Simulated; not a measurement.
# Ge (Fd-3m, 2 atoms in the cell): optical mode 1, moving along [110] against strain, fitted and tested on a withheld row

System: Ge (Fd-3m, 2 atoms in the cell), 2 Ge in the cell. From the study “Ge (Fd-3m, 2 atoms in the cell): modes against uniaxial strain along [110]”.

Method: DFT LDA, scalar-relativistic, plane waves, PAW; PAW set soft_1. Settings shared by all rows: cutoff 420 eV, Gaussian occupations. At strain (%) -4 and 4 the gap on the mesh is under 0.05 eV, where mesh and smearing no longer suit, so these members are left out. These are harmonic frequencies at zero temperature: anharmonic shifts, linewidths and thermal expansion are left out. The PAW files were made for PBE; the program adapts parts of them to the functional of the run, but their partial waves stay those of PBE, an approximation that was not tested in this session. Only the zone centre was solved, so an instability at another wavevector cannot show here. The k mesh is shifted off Γ, so the gap on the mesh misses a band edge that lies there.

Optical modes are counted from below at rest and tracked from member to member by their patterns, and modes that stay within 0.3 cm⁻¹ of each other stand once; labels, where given, are those at rest; members with a gap under 0.05 eV are left out; the edges not held and the atoms are relaxed in each cell; all runs use 12×12×12 k points and Gaussian smearing of 0.015 eV.

Results; the value marked ? is withheld:

| strain (%) | optical mode 1, moving along [110] (cm⁻¹) |
| --- | --- |
| -3 | ? |
| -2 | 299.74 |
| -1 | 296.96 |
| 0 | 293.91 |
| 1 | 290.53 |
| 2 | 286.94 |
| 3 | 283.09 |

Q: Choose a law, fit it, and give the withheld optical mode 1, moving along [110] (strain = -3 %).

**Law.** A mode that keeps its pattern shifts smoothly with strain, linearly at first; a parabola holds the slope and its change. In symbols, ω = c0 + c1 x + c2 x², x in %, with optical mode 1, moving along [110] in cm⁻¹.

**Fit.** Least squares on 6 rows gives c0 = 293.886, c1 = -3.1999 and c2 = -0.13411.

| strain (%) | computed | fit | computed − fit |
| --- | --- | --- | --- |
| -2 | 299.74 | 299.749 | -0.009 |
| -1 | 296.96 | 296.952 | 0.008 |
| 0 | 293.91 | 293.886 | 0.024 |
| 1 | 290.53 | 290.552 | -0.022 |
| 2 | 286.94 | 286.950 | -0.010 |
| 3 | 283.09 | 283.079 | 0.011 |

At zero strain the mode shifts by -3.2 cm⁻¹, or -1.09 %, for each percent of strain.

**Prediction.** At strain = -3 % the law predicts 302.279 cm⁻¹. The computed value is 302.16 cm⁻¹, 0.119 below the prediction (under 0.1 % of it). The row lies beyond the fitted rows, so this is an extrapolation. The miss is 7.7 times the rms residual of the fit, 0.015.

Measured cost of this study's runs, whether or not they are used above (LDA, Ge, 2 atoms, cutoff 420 eV), all on 4 threads of Intel Xeon 6975P-C (Granite Rapids), shared host:

| run | k-mesh | runs | wall time |
| --- | --- | --- | --- |
| cell relaxation | 14×14×14 | 1 | 3.9 s |
| cell relaxation | 12×12×12 | 7 | 4.7 to 15 s each |
| DFPT phonons | 12×12×12 | 7 | 13 to 32 s each |

[Hosts, paths, dates, database ids (printed as entryN), source tags and the programs' standing remarks are cut or masked in the printed files.]
